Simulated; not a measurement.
# Collinear magnetic orders of BaFeO3, part 2 of 2

Does BaFeO3 prefer parallel or opposed moments?

Plane-wave spin-polarised DFT; first run at PBE with U = 4.5 eV on Fe d; each input names its own settings.

So far, largest site moment (μB): step 2 (start 1: ferro +) 3.65; step 3 (run 2 (antiferro q=(0,1/2,1/2) +−)) 3.63.

The database entry behind the starting cell differs from later determinations by our own check (an axis about 1.3 % long against later determinations), so it need not match the best structure at ambient conditions.

## Step 4: Run 3 (antiferro q=(1/2,1/2,1/2) +−)

Level of this step: PBE with U = 4.5 eV on Fe d; plane-wave spin-polarised DFT, collinear, default PAW files, self-consistent single point.

The density is converged from the given moments; the state reached depends on that start.

The shells start from the occupation matrices of the lowest run so far, in the hope that the orders share one orbital state.

The cell is doubled to 10 atoms to hold this order.

This run holds the same structure in another cell (a 4.020 → 8.040 Å, b 8.040 → 5.685 Å, α 45.0 → 60.0°, β 90.0 → 45.0°, γ 90.0 → 45.0°).

Input file input.yaml:

```yaml
crystal:
  lattice:
    - [8.04, 0.0, 0.0]
    - [4.02, 4.02, 0.0]
    - [4.02, 0.0, 4.02]
  atoms:
    - { symbol: Ba, position: [0.0, 0.0, 0.0] }
    - { symbol: Ba, position: [0.5, 0.0, 0.0] }
    - { symbol: Fe, position: [0.75, 0.5, 0.5], spin: 4.0 }
    - { symbol: Fe, position: [0.25, 0.5, 0.5], spin: -4.0 }
    - { symbol: O, position: [0.0, 0.5, 0.0] }
    - { symbol: O, position: [0.5, 0.5, 0.0] }
    - { symbol: O, position: [0.5, 0.5, 0.5] }
    - { symbol: O, position: [0.0, 0.5, 0.5] }
    - { symbol: O, position: [0.0, 0.0, 0.5] }
    - { symbol: O, position: [0.5, 0.0, 0.5] }
magnetization:
  spin_polarized: true
kpoints:
  mp_grid: { grid: [4, 8, 8] }
hamiltonian:
  xc: pbe
  hubbard:
    occupation_matrices:
      a1_more:
        matrix:
          - [0.9215, 0.0, 0.0, 0.0, 0.0]
          - [0.0, 0.9974, 0.0, 0.0, 0.0]
          - [0.0, 0.0, 0.9974, 0.0, 0.0]
          - [0.0, 0.0, 0.0, 0.9215, 0.0]
          - [0.0, 0.0, 0.0, 0.0, 0.9974]
      a1_less:
        matrix:
          - [0.2697, 0.0, 0.0, 0.0, 0.0]
          - [0.0, 0.1571, 0.0, 0.0, 0.0]
          - [0.0, 0.0, 0.1571, 0.0, 0.0]
          - [0.0, 0.0, 0.0, 0.2697, 0.0]
          - [0.0, 0.0, 0.0, 0.0, 0.1571]
    sites:
      - { site: 2, l: d, u_eff: 4.5, starting_ns: [{ spin: up, occupation_matrix: a1_more }, { spin: down, occupation_matrix: a1_less }] }
      - { site: 3, l: d, u_eff: 4.5, starting_ns: [{ spin: up, occupation_matrix: a1_less }, { spin: down, occupation_matrix: a1_more }] }
scf:
  occupations: { method: fermi_dirac, width: 0.1 }
  lower_state_search: "off"
checkpoint:
  write: ground.run
  compress: false
  write_wavefunctions: false
  write_every: 100000
```

The run is started by

```bash
> dft run input.yaml --threads 4 --pin off --max-ram 8192MiB --backend cpu --events-out ev --progress --plain --runs-dir out
```

Numbers of over 12 decimals in the logs are rounded to 6 here.

Output:

```text
[...]
Crystal: 10 atoms, lattice volume = 129.930 Å³
Basis set: ecut = 420 eV, 2637 PW (Γ)
Bands: 58, of which v1, the nominal top of the filled ones, is band 44 counted from 1 (43 counted from 0)
Symmetry: 48 space group operations
[...]
k-points: 19 of 256
[...]
Starting moments: Σ|m| = 8 μB on 2 of 10 sites
[...]
Free energy (F): -24263.348871 eV
[...]
Internal energy: -24263.125594 eV  (E = F + TS)
E sigma→0 (E₀):  -24263.237232 eV
Entropy (-TS):   -0.223277 eV (-22.328 meV/atom)
Fermi energy:    9.739458 eV
[...]
--- Specified on-site occupations, and those of the state reported ---
  electrons in the specified blocks: 11.6918 specified, 11.7622 found
[...]
Occupation matrices written to <dir>
[key lines of the parts left out:]
SCF converged after 16 iterations
Magnetization: 0.0000 μB (44.0000 up, 44.0000 down)
```

Elapsed: 7.4 s, on 4 threads of Arm Neoverse N1, shared host; peak memory 0.69 GiB; 28 s of CPU time.

Site moment by atom:

```csv
atom,site moment (μB)
Ba1,0.00
Ba2,0.00
Fe3,3.65
Fe4,-3.65
O5,0.00
O6,0.00
O7,0.00
O8,0.00
O9,0.00
O10,0.00
```

The run ends antiferromagnetic, with moments up to 3.65 μB, 32.7 meV an atom above the first run in free energy.

## Step 5: Order 4, typed as antiferro q=(0,0,1/2) +−

The density is converged from the given moments; the state reached depends on that start.

To compare like with like, the orbital state of the lowest run so far is carried over.

This order needs a doubled cell of 10 atoms.

This run holds the same structure in another cell (a 8.040 → 4.020 Å, b 5.685 → 4.020 Å, c 5.685 → 8.040 Å, α 60.0 → 90.0°, β 45.0 → 90.0°, γ 45.0 → 90.0°).

input.yaml, the sections that differ from step 4:

```yaml
crystal:
  lattice:
    - [4.02, 0.0, 0.0]
    - [0.0, 4.02, 0.0]
    - [0.0, 0.0, 8.04]
  atoms:
    - { symbol: Ba, position: [0.0, 0.0, 0.0] }
    - { symbol: Ba, position: [0.0, 0.0, 0.5] }
    - { symbol: Fe, position: [0.5, 0.5, 0.25], spin: 4.0 }
    - { symbol: Fe, position: [0.5, 0.5, 0.75], spin: -4.0 }
    - { symbol: O, position: [0.5, 0.5, 0.0] }
    - { symbol: O, position: [0.5, 0.5, 0.5] }
    - { symbol: O, position: [0.0, 0.5, 0.25] }
    - { symbol: O, position: [0.0, 0.5, 0.75] }
    - { symbol: O, position: [0.5, 0.0, 0.25] }
    - { symbol: O, position: [0.5, 0.0, 0.75] }
kpoints:
  mp_grid: { grid: [8, 8, 4] }
# magnetization, hamiltonian, scf, checkpoint: as in step 4
```

Output:

```text
[...]
Crystal: 10 atoms, lattice volume = 129.930 Å³
Basis set: ecut = 420 eV, 2547 PW (Γ)
Bands: 58, of which v1, the nominal top of the filled ones, is band 44 counted from 1 (43 counted from 0)
Symmetry: 16 space group operations
[...]
k-points: 45 of 256
[...]
Starting moments: Σ|m| = 8 μB on 2 of 10 sites
[...]
Free energy (F): -24263.565505 eV
[...]
Internal energy: -24263.413855 eV  (E = F + TS)
E sigma→0 (E₀):  -24263.489680 eV
Entropy (-TS):   -0.151650 eV (-15.165 meV/atom)
Fermi energy:    9.866991 eV
[...]
--- Specified on-site occupations, and those of the state reported ---
  electrons in the specified blocks: 11.6918 specified, 11.7267 found
[...]
Occupation matrices written to <dir>
[key lines of the parts left out:]
SCF converged after 16 iterations
Magnetization: 0.0000 μB (44.0000 up, 44.0000 down)
```

Run time: 19 s. Hardware: 4 threads; peak memory 0.87 GiB.

The run ends antiferromagnetic, with moments up to 3.63 μB, 11.0 meV an atom above the first run in free energy.

## Step 6: The states side by side

Lowest of the starts tried; no proof of the ground state. Ranking, by row:

```csv
typed order,final state,order kept,energy over the lowest (meV an atom),energy (meV a magnetic atom),largest moment (μB),net moment (μB a cell),atoms
ferro +,ferromagnetic,yes,0,0,3.652,4.197,5
"antiferro q=(0,0,1/2) +-",antiferromagnetic,yes,11.01,55.07,3.629,0,10
"antiferro q=(0,1/2,1/2) +-",antiferromagnetic,yes,19.38,96.87,3.628,0,10
"antiferro q=(1/2,1/2,1/2) +-",antiferromagnetic,yes,32.68,163.4,3.655,0,10
```

## Step 7: Check by the couplings

Couplings from a run on the lowest state (constrained moments), for some of the shells:

```csv
pair,distance (Å),mean J (meV),range within the shell (meV)
Fe–Fe,4.02,16.4,0
Fe–Fe,5.69,-0.794,0
Fe–Fe,6.96,0.0187,0
Fe–Fe,8.04,0.143,0
Fe–Fe,8.99,-0.0148,0
```

With E = −Σ J e·e over ordered pairs, summed pair by pair out to 9.85 Å, the orders cost (meV a magnetic atom):

```csv
typed order,self-consistent,from the couplings
ferro +,0.0,0.0
"antiferro q=(0,0,1/2) +-",55.1,53.7
"antiferro q=(0,1/2,1/2) +-",96.9,118.9
"antiferro q=(1/2,1/2,1/2) +-",163.4,197.0
```

## Step 8: Outcome

| Quantity | Value |
| --- | --- |
| lowest state found | ferromagnetic (typed ferro +) |
| largest site moment in that state | 3.65 μB |
| net moment a cell in that state | 4.2 μB |
| next state | antiferromagnetic, 55.1 meV a magnetic atom higher |

In words: Of the runs that finished, the ferromagnetic state from the start «ferro +» lies lowest, with moments up to 3.65 μB, 55 meV a magnetic atom below the next, an antiferromagnetic state. The moments on Fe change by no more than 1 % between the orders, so they keep their size. The couplings rank the orders as the self-consistent runs do; the largest miss is 33.6 meV, on an order at 163 meV.

What this leaves open: Only free energies at a smearing of 0.1 eV are compared; with states at the Fermi level the differences shift at zero width. Only the starts of this study were tried; further patterns, canted and longer-period orders are not in the ranking. The cell is a database entry; whether it is the phase that this substance takes at low temperature was not checked, so the results belong to this structure alone. This state has no gap, for one spin at least. Whether the real crystal is a metal was not checked: correlation or a distortion that this level or cell lacks can open a gap in such compounds, and a U can create order in a metal.

[Logs and program files are shortened in this print: banners, set-up blocks, solver, clock and traceback lines can be left out without a mark of their own.]

[Logs are printed without paths, hosts, clocks, repeated set-up lines and the standing remarks that a program may print on its own settings, such as how far it seeks lower states.]

[Hosts, paths, dates, database ids (printed as entryN), source tags and the programs' standing remarks are cut or masked in the printed files.]

[Where a cell is said to come from a database of computed structures, the database is the Materials Project.]
